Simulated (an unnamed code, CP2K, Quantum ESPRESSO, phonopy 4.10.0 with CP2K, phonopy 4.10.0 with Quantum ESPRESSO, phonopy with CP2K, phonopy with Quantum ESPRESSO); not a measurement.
**HfO2 (Fm-3m): bases and programs for finite displacements**

Wanted: supercells of HfO2 (Fm-3m) of one size, with several sources of forces.

Method: DFT LDA, scalar-relativistic, plane waves, PseudoDojo norm-conserving pseudopotentials (first level), in Quantum ESPRESSO 7.5.

Report form: the programs' logs are mostly left out.

### Step 1. Starting point

It takes space group Fm-3m (No. 225, cubic). The conventional cell has a = 5.115 Å, b = 5.115 Å, c = 5.115 Å, α = 90.00°, β = 90.00°, γ = 90.00°. Nearest to Hf lie 8 O at 2.21 Å. Nearest to O lie 4 Hf at 2.21 Å. Farther neighbours and most contacts between anions are not listed.

### Step 2. A probe with smearing

A cheap run with smearing and empty bands tells whether the crystal has a gap, which sets the smearing width and the k meshes later on.

This step: DFT LDA, scalar-relativistic, plane waves, PAW; PAW set soft_1 (unnamed code).

input.yaml

```yaml
crystal:
  lattice:
    - [0.0, 2.5575, 2.5575]
    - [2.5575, 0.0, 2.5575]
    - [2.5575, 2.5575, 0.0]
  atoms:
    - { symbol: Hf, position: [0.0, 0.0, 0.0] }
    - { symbol: O, position: [0.25, 0.25, 0.25] }
    - { symbol: O, position: [0.75, 0.75, 0.75] }
kpoints:
  mp_grid: { grid: [6, 6, 6] }
hamiltonian:
  xc: lda
  pseudopotentials: { kind: paw, paw: { folder: soft_1 }, xc_functional: pbe }
scf:
  occupations: { method: gaussian, width: 0.1 }
output:
  forces: true
  stress: true
  eigenvalues: true
```

The run is started by

```bash
> dft run input.yaml --threads 4 --pin off --max-ram 9216MiB --backend cpu --events-out ev --progress --plain --runs-dir out
```

Run time: 1 s. Hardware: 4 threads of Arm Neoverse V2, shared host; peak memory 0.28 GiB; 1.7 s of CPU time.

Worked out from the results:

| Item | Value |
| --- | --- |
| pressure | -16.46 GPa |
| gap on the k-mesh | 3.506 eV |
| volume per atom | 11.15 Å³ |

A gap of 3.5 eV opens on this mesh, so the crystal is taken as an insulator; the start stands at -16 GPa.

### Step 3. The level's own cell, Quantum ESPRESSO LDA

A level has its own equilibrium cell, which is sought here; levels that aren't relaxed below take the first one's cell. Plane waves with PseudoDojo NC potentials: the basis doesn't move with the atoms and converges with the cutoff.

This step: DFT LDA, scalar-relativistic, plane waves, PseudoDojo norm-conserving pseudopotentials (Quantum ESPRESSO 7.5).

relax.py

```python
import os
import numpy as np
from ase.io import read, write
from ase.calculators.espresso import Espresso, EspressoProfile
from ase.constraints import FixSymmetry
from ase.optimize import BFGS
from ase.filters import FrechetCellFilter

def calculator(label):
    return Espresso(profile=EspressoProfile(command='mpirun -n 4 pw.x -nk 4', pseudo_dir=os.path.abspath('pseudo')), directory=label,
                    pseudopotentials={'Hf': 'Hf.upf', 'O': 'O.upf'}, kpts=(6, 6, 6),
                    input_data=dict(ecutwfc=88.0, ecutrho=352.0, occupations='smearing', smearing='gaussian', degauss=0.002, conv_thr=1e-10,
                                    mixing_beta=0.7, electron_maxstep=200, tprnfor=True, tstress=True))

atoms = read('POSCAR')
atoms.set_constraint(FixSymmetry(atoms, symprec=1e-3))
atoms.calc = calculator('relax')
opt = BFGS(FrechetCellFilter(atoms), trajectory='relax.traj')
if not opt.run(fmax=0.002, steps=80):
    raise RuntimeError('relaxation not converged')
print('cell', atoms.cell.cellpar().round(4), 'volume per atom', round(atoms.get_volume() / len(atoms), 4))
```

POSCAR

```
Hf O 
 1.0000000000000000
     0.0000000000000000    2.5575000000000001    2.5575000000000001
     2.5575000000000001    0.0000000000000000    2.5575000000000001
     2.5575000000000001    2.5575000000000001    0.0000000000000000
 Hf  O  
   1   2
Direct
  0.0000000000000000  0.0000000000000000 -0.0000000000000000
  0.2500000000000000  0.2500000000000000  0.2500000000000000
  0.7500000000000000  0.7500000000000000  0.7500000000000000
```

The run is started by

```bash
> python relax.py
```

Relaxation path:

| step | energy less that of the first step (eV) | volume (Å³) |
| --- | --- | --- |
| 1 | 0.0000 | 33.46 |
| 2 | -0.0896 | 32.73 |
| 3 | -0.2153 | 30.30 |
| 4 | -0.2171 | 30.56 |
| 5 | -0.2171 | 30.54 |

| conventional cell, symmetrised | before | after | change |
| --- | --- | --- | --- |
| a (Å) | 5.115 | 4.962 | -3.0 % |
| b (Å) | 5.115 | 4.962 | -3.0 % |
| c (Å) | 5.115 | 4.962 | -3.0 % |
| volume (Å³/atom) | 11.15 | 10.18 | -8.7 % |

Final coordinates:

```xyz
3
Lattice="0.0000 2.4808 2.4808 2.4808 0.0000 2.4808 2.4808 2.4808 0.0000" Properties=species:S:1:pos:R:3 pbc="T T T"
Hf    0.0000    0.0000    0.0000
O     1.2404    1.2404    1.2404
O     3.7213    3.7213    3.7213
```

Worked out from the results:

```yaml
volume_per_atom: 10.18 Å³
```

The cutoff is raised for this step, since the stress converges more slowly than the forces and a low one would shrink the cell.

### Step 4. Displaced cells, Quantum ESPRESSO LDA (own cell)

Moving one atom of a 2×2×2 supercell by 0.01 Å and reading all forces gives a row of force constants; symmetry keeps the number of cells small.

forces.py

```python
import os
import numpy as np
from ase.io import read, write
from ase.calculators.espresso import Espresso, EspressoProfile
from glob import glob

def calculator(label):
    return Espresso(profile=EspressoProfile(command='mpirun -n 4 pw.x -nk 4', pseudo_dir=os.path.abspath('pseudo')), directory=label,
                    pseudopotentials={'Hf': 'Hf.upf', 'O': 'O.upf'}, kpts=(3, 3, 3),
                    input_data=dict(ecutwfc=72.0, ecutrho=288.0, occupations='smearing', smearing='gaussian', degauss=0.002, conv_thr=1e-10,
                                    mixing_beta=0.7, electron_maxstep=200, tprnfor=True, tstress=False))

forces = []
for name in sorted(glob('POSCAR-*')):
    atoms = read(name, format='vasp')
    atoms.calc = calculator(name.replace('POSCAR', 'disp'))
    forces.append(atoms.get_forces())
    print(name, 'energy', round(atoms.get_potential_energy(), 6), 'eV  largest force', round(float(abs(forces[-1]).max()), 5), 'eV/A', flush=True)
np.save('forces.npy', np.array(forces))
```

POSCAR

```
Hf O 
 1.0000000000000000
     0.0000000000000000    2.4808379000000005    2.4808379000000005
     2.4808379000000000    0.0000000000000000    2.4808379000000005
     2.4808379000000000    2.4808379000000005    0.0000000000000000
 Hf  O  
   1   2
Direct
  0.0000000000000000  0.0000000000000000  0.0000000000000000
  0.2500000000000000  0.2500000000000000  0.2500000000000000
  0.7500000000000000  0.7500000000000000  0.7500000000000000
```

displace.py

```python
import phonopy
from phonopy.interface.calculator import read_crystal_structure, write_supercells_with_displacements

cell, info = read_crystal_structure('POSCAR', interface_mode='vasp')
ph = phonopy.Phonopy(cell, supercell_matrix=[2, 2, 2], primitive_matrix='P')
ph.generate_displacements(distance=0.01)
write_supercells_with_displacements('vasp', ph.supercell, ph.supercells_with_displacements)
ph.save('phonopy_disp.yaml')
print(len(ph.supercells_with_displacements), 'displaced supercells of', len(ph.supercell), 'atoms')
```

The run is started by

```bash
> python displace.py
> python forces.py
```

The largest force components lie between 0.10 and 0.12 eV/Å.

### Step 5. Force constants by phonopy, Quantum ESPRESSO LDA (own cell)

Forces over shifts give the constants, symmetry fills in the rest, and the drift of the forces is removed so that the acoustic modes vanish at Γ. Only wavevectors that fit the supercell are exact.

phonons.py

```python
import numpy as np
import phonopy

ph = phonopy.load('phonopy_disp.yaml', produce_fc=False, is_nac=False)
f = np.load('forces.npy')
ph.forces = f - f.mean(axis=1, keepdims=True)
ph.produce_force_constants()
ph.symmetrize_force_constants()
ph.run_mesh([2, 2, 2], is_gamma_center=True)
for q, w, x in zip(ph.mesh.qpoints, ph.mesh.weights, ph.mesh.frequencies):
    print('q', np.round(q, 4), 'weight', w, 'THz', np.round(x, 3))
ph.run_mesh([15, 15, 15], is_gamma_center=True)
ph.run_thermal_properties(temperatures=[100, 300], cutoff_frequency=0.05)
for t, F, S, C in zip(*ph.thermal_properties.thermal_properties):
    print(f'T {t:.0f} K  F {F:.3f} kJ/mol  S {S:.3f} J/K/mol  Cv {C:.3f} J/K/mol')
```

The run is started by

```bash
> python phonons.py
```

Numbers from this step:

```yaml
share_of_modes_beyond_3i_cm_minus1_on_the_dense_interpolated_mesh: 0.0072
lowest_frequency_on_the_path: -215.0 cm⁻¹
highest_optical_zone_centre_mode_no_lo_to_term: 611.3 cm⁻¹
lowest_optical_zone_centre_mode: 258.9 cm⁻¹
lowest_mode_on_the_q_mesh_acoustic_ones_at_the_zone_centre_apart: -215.0 cm⁻¹
```

No LO-TO term; unit eigenvectors of the mass-weighted matrix. The modes at Γ (shares of kinetic energy by element, %):

| mode | frequency (cm⁻¹) | symmetry | Hf % | O % |
| --- | --- | --- | --- | --- |
| 1 | 0.0 | T1u | 85 | 15 |
| 2 | 0.0 | T1u | 85 | 15 |
| 3 | 0.0 | T1u | 85 | 15 |
| 4 | 258.9 | T1u | 15 | 85 |
| 5 | 258.9 | T1u | 15 | 85 |
| 6 | 258.9 | T1u | 15 | 85 |
| 7 | 611.3 | T2g | 0 | 100 |
| 8 | 611.3 | T2g | 0 | 100 |
| 9 | 611.3 | T2g | 0 | 100 |

Displacements in mode 6 (258.9 cm⁻¹), the largest set to 1:
```
Hf1  0.00 -0.18  0.11
O2   0.00  1.00 -0.61
O3   0.00  1.00 -0.61
```

Displacements in mode 7 (611.3 cm⁻¹), the largest set to 1:
```
Hf1  0.00  0.00  0.00
O2   1.00 -0.04 -0.79
O3  -1.00  0.04  0.79
```

Frequencies (cm⁻¹) at each irreducible wavevector; negative means imaginary. Frequencies by wavevector:

| q (fractions) | star | mode 1 | mode 2 | mode 3 | mode 4 | mode 5 | mode 6 | mode 7 | mode 8 | mode 9 |
| --- | --- | --- | --- | --- | --- | --- | --- | --- | --- | --- |
| 0 0 0 | 1 | 0 | 0 | 0 | 258.9 | 258.9 | 258.9 | 611.3 | 611.3 | 611.3 |
| -0.5 0 0 | 4 | 96.43 | 96.43 | 203.6 | 427.1 | 427.1 | 526.2 | 544.2 | 544.2 | 618 |
| -0.5 -0.5 0 | 3 | -215 | 106.4 | 106.4 | 264.6 | 333.3 | 333.3 | 589.4 | 589.4 | 724.5 |

Phonopy, no LO-TO term. The phonon branches at the labelled points (cm⁻¹):

| point | branch 1 | branch 2 | branch 3 | branch 4 | branch 5 | branch 6 | branch 7 | branch 8 | branch 9 |
| --- | --- | --- | --- | --- | --- | --- | --- | --- | --- |
| Γ | 0 | 0 | 0 | 259 | 259 | 259 | 611 | 611 | 611 |
| halfway | 67 | 67 | 194 | 321 | 321 | 420 | 553 | 611 | 611 |
| X | -215 | 106 | 106 | 265 | 333 | 333 | 589 | 589 | 724 |
| halfway | -176 | 106 | 125 | 256 | 338 | 350 | 587 | 594 | 718 |
| U | 83 | 105 | 159 | 234 | 354 | 393 | 577 | 601 | 700 |
| jump to K | 83 | 105 | 159 | 234 | 354 | 393 | 577 | 601 | 700 |
| halfway | 91 | 94 | 173 | 315 | 442 | 497 | 501 | 548 | 632 |
| Γ | 0 | 0 | 0 | 259 | 259 | 259 | 611 | 611 | 611 |
| halfway | 82 | 82 | 151 | 367 | 367 | 427 | 568 | 568 | 605 |
| L | 96 | 96 | 204 | 427 | 427 | 526 | 544 | 544 | 618 |
| halfway | 100 | 157 | 198 | 328 | 338 | 479 | 530 | 635 | 641 |
| W | 105 | 201 | 201 | 212 | 214 | 492 | 492 | 670 | 670 |
| halfway | -129 | 106 | 141 | 247 | 308 | 390 | 565 | 616 | 711 |
| X | -215 | 106 | 106 | 265 | 333 | 333 | 589 | 589 | 724 |

The phonon density of states has structure finer than the step of the table below, so its rows give means over 25 cm⁻¹, whole bins alone (the curve runs from -218 to 755 cm⁻¹). Peaks (cm⁻¹: height): Hf 100.0: 0.0476, 197.9: 0.0209; O 332.6: 0.0184, 479.5: 0.0120, 614.2: 0.0315.

Phonopy on the run's constants, 19x19x19 mesh, Gaussian sigma 7.0 cm-1. Table of phonon density of states by wavenumber; means over each step; values in 1/cm⁻¹/cell:

| wavenumber (cm⁻¹) | Hf | O |
| --- | --- | --- |
| -200 | 0 | 2.3e-4 |
| -175 | 0 | 4.0e-4 |
| -150 | 0 | 4.5e-4 |
| -125 | 0 | 5.1e-4 |
| -100 | 0 | 3.4e-4 |
| -75 | 0 | 1.8e-4 |
| -50 | 0 | 2.6e-4 |
| -25 | 7.6e-7 | 1.8e-4 |
| 0 | 3.9e-5 | 7.6e-6 |
| 25 | 5.8e-4 | 2.1e-4 |
| 50 | 0.00293 | 4.7e-4 |
| 75 | 0.0126 | 0.00129 |
| 100 | 0.0370 | 8.8e-4 |
| 125 | 0.0123 | 0.00108 |
| 150 | 0.0104 | 0.00136 |
| 175 | 0.0116 | 0.00224 |
| 200 | 0.0168 | 0.00177 |
| 225 | 0.00752 | 0.00187 |
| 250 | 0.00463 | 0.00293 |
| 275 | 8.2e-4 | 0.00513 |
| 300 | 5.8e-4 | 0.00926 |
| 325 | 7.2e-4 | 0.0167 |
| 350 | 4.1e-4 | 0.0144 |
| 375 | 2.4e-4 | 0.0118 |
| 400 | 1.6e-4 | 0.0112 |
| 425 | 1.3e-4 | 0.0110 |
| 450 | 1.1e-4 | 0.00875 |
| 475 | 1.5e-4 | 0.0105 |
| 500 | 9.9e-5 | 0.00764 |
| 525 | 3.7e-5 | 0.0107 |
| 550 | 3.3e-5 | 0.0152 |
| 575 | 3.7e-5 | 0.0175 |
| 600 | 4.0e-5 | 0.0242 |
| 625 | 2.9e-5 | 0.0238 |
| 650 | 1.4e-5 | 0.0122 |
| 675 | 8.8e-6 | 0.00767 |
| 700 | 0 | 0.00450 |
| 725 | 0 | 0.00110 |

The thermal lines of the log leave the imaginary modes out and are not taken as results.

The lowest mode on the 2×2×2 mesh, acoustic ones at Γ apart, is imaginary, 215i cm⁻¹.

### Step 6. Forces on displaced supercells, CP2K LDA SZV-MOLOPT-SR-GTH

Gaussian orbitals (SZV-MOLOPT-SR-GTH) carry the states and a plane-wave grid the density; both limit the forces.

This step: DFT LDA, Gaussian and plane waves, SZV-MOLOPT-SR-GTH basis, GTH pseudopotentials (CP2K 2026.2).

forces.py

```python
import os
import numpy as np
from ase.io import read, write
from ase.units import Rydberg
from ase.calculators.cp2k import CP2K
from glob import glob

INP = '''&FORCE_EVAL
 &DFT
  &XC
   &XC_FUNCTIONAL PADE
   &END
  &END
  &MGRID
   REL_CUTOFF 60
  &END
  &QS
   EPS_DEFAULT 1E-12
  &END
  &KPOINTS
   SCHEME MONKHORST-PACK 2 2 2
   GAMMA_CENTERED T
  &END
  &SCF
   EPS_SCF 2E-8
   SCF_GUESS ATOMIC
   ADDED_MOS 48
   &DIAGONALIZATION
   &END
   &MIXING
    METHOD BROYDEN_MIXING
    ALPHA 0.2
    NBUFFER 10
   &END
   &SMEAR
    METHOD FERMI_DIRAC
    ELECTRONIC_TEMPERATURE 300
   &END
  &END
 &END
&END'''

def calculator(label):
    return CP2K(command='mpirun -n 4 cp2k.psmp -s', label=label, xc=None, basis_set='SZV-MOLOPT-SR-GTH', basis_set_file='BASIS_MOLOPT',
                potential_file='GTH_POTENTIALS', pseudo_potential='GTH-PADE', cutoff=1200 * Rydberg, max_scf=200,
                stress_tensor=False, print_level='MEDIUM', inp=INP)

forces = []
for name in sorted(glob('POSCAR-*')):
    atoms = read(name, format='vasp')
    atoms.calc = calculator(name.replace('POSCAR', 'disp'))
    forces.append(atoms.get_forces())
    print(name, 'energy', round(atoms.get_potential_energy(), 6), 'eV  largest force', round(float(abs(forces[-1]).max()), 5), 'eV/A', flush=True)
    atoms.calc.close()
np.save('forces.npy', np.array(forces))
```

POSCAR is that of step 4.

displace.py is that of step 4.

The run is started by

```bash
> python displace.py
> python forces.py
```

Worked out from the results:

| Property | Result |
| --- | --- |
| net force left over, by displaced cell | 1.00e-5, 6.60e-4 eV/Å |

The largest force components lie between 0.11 and 0.13 eV/Å.

### Step 7. From forces to phonons, CP2K LDA SZV-MOLOPT-SR-GTH

phonons.py is that of step 5.

The run is started by

```bash
> python phonons.py
```

Numbers from this step:

| Item | Value |
| --- | --- |
| share of modes beyond 3i cm⁻¹ on the dense interpolated mesh | 0.0164 |
| lowest frequency on the path | -314.9 cm⁻¹ |
| highest optical zone-centre mode (no LO-TO term) | 658.8 cm⁻¹ |
| lowest optical zone-centre mode | 217.9 cm⁻¹ |
| lowest mode on the q mesh (acoustic ones at the zone centre apart) | -314.9 cm⁻¹ |

No LO-TO term; unit eigenvectors of the mass-weighted matrix. The modes at Γ (shares of kinetic energy by element, %):

| mode | frequency (cm⁻¹) | symmetry | Hf % | O % |
| --- | --- | --- | --- | --- |
| 1 | 0.0 | T1u | 85 | 15 |
| 2 | 0.0 | T1u | 85 | 15 |
| 3 | 0.0 | T1u | 85 | 15 |
| 4 | 217.9 | T1u | 15 | 85 |
| 5 | 217.9 | T1u | 15 | 85 |
| 6 | 217.9 | T1u | 15 | 85 |
| 7 | 658.8 | T2g | 0 | 100 |
| 8 | 658.8 | T2g | 0 | 100 |
| 9 | 658.8 | T2g | 0 | 100 |

Displacements in mode 5 (217.9 cm⁻¹), the largest set to 1:
```
Hf1  0.00 -0.18  0.14
O2   0.00  1.00 -0.79
O3   0.00  1.00 -0.79
```

Displacements in mode 8 (658.8 cm⁻¹), the largest set to 1:
```
Hf1  0.00  0.00  0.00
O2   0.27 -1.00 -0.14
O3  -0.27  1.00  0.14
```

Frequencies (cm⁻¹) at each irreducible wavevector; negative means imaginary. Frequencies by wavevector:

| q (fractions) | star | mode 1 | mode 2 | mode 3 | mode 4 | mode 5 | mode 6 | mode 7 | mode 8 | mode 9 |
| --- | --- | --- | --- | --- | --- | --- | --- | --- | --- | --- |
| 0 0 0 | 1 | 0 | 0 | 0 | 217.9 | 217.9 | 217.9 | 658.8 | 658.8 | 658.8 |
| -0.5 0 0 | 4 | 87.23 | 87.23 | 233.7 | 444 | 444 | 545.8 | 583 | 583 | 648.9 |
| -0.5 -0.5 0 | 3 | -314.9 | 105.6 | 105.6 | 275.2 | 356.5 | 356.5 | 637.6 | 637.6 | 772.3 |

Phonopy, no LO-TO term. Phonon branches along the path, in cm⁻¹:

| point | branch 1 | branch 2 | branch 3 | branch 4 | branch 5 | branch 6 | branch 7 | branch 8 | branch 9 |
| --- | --- | --- | --- | --- | --- | --- | --- | --- | --- |
| Γ | 0 | 0 | 0 | 218 | 218 | 218 | 659 | 659 | 659 |
| halfway | 73 | 73 | 201 | 320 | 320 | 426 | 578 | 659 | 659 |
| X | -315 | 106 | 106 | 275 | 356 | 356 | 638 | 638 | 772 |
| halfway | -280 | 104 | 129 | 266 | 360 | 371 | 635 | 641 | 766 |
| U | -163 | 99 | 172 | 243 | 374 | 411 | 622 | 644 | 748 |
| jump to K | -163 | 99 | 172 | 243 | 374 | 411 | 622 | 644 | 748 |
| halfway | 80 | 100 | 191 | 307 | 461 | 514 | 533 | 578 | 679 |
| Γ | 0 | 0 | 0 | 218 | 218 | 218 | 659 | 659 | 659 |
| halfway | 75 | 75 | 171 | 369 | 369 | 430 | 609 | 609 | 643 |
| L | 87 | 87 | 234 | 444 | 444 | 546 | 583 | 583 | 649 |
| halfway | 94 | 160 | 218 | 321 | 338 | 507 | 567 | 680 | 682 |
| W | 110 | 162 | 172 | 210 | 210 | 530 | 530 | 717 | 719 |
| halfway | -243 | 108 | 145 | 258 | 318 | 418 | 610 | 664 | 759 |
| X | -315 | 106 | 106 | 275 | 356 | 356 | 638 | 638 | 772 |

(Part 1 of 2 ends here.)

[Host names and launcher messages were left out of these logs when they were recorded.]

[Logs are printed without paths, hosts, clocks, repeated set-up lines and the standing remarks that a program may print on its own settings, such as how far it seeks lower states.]

[Hosts, paths, dates, database ids (printed as entryN), source tags and the programs' standing remarks are cut or masked in the printed files.]
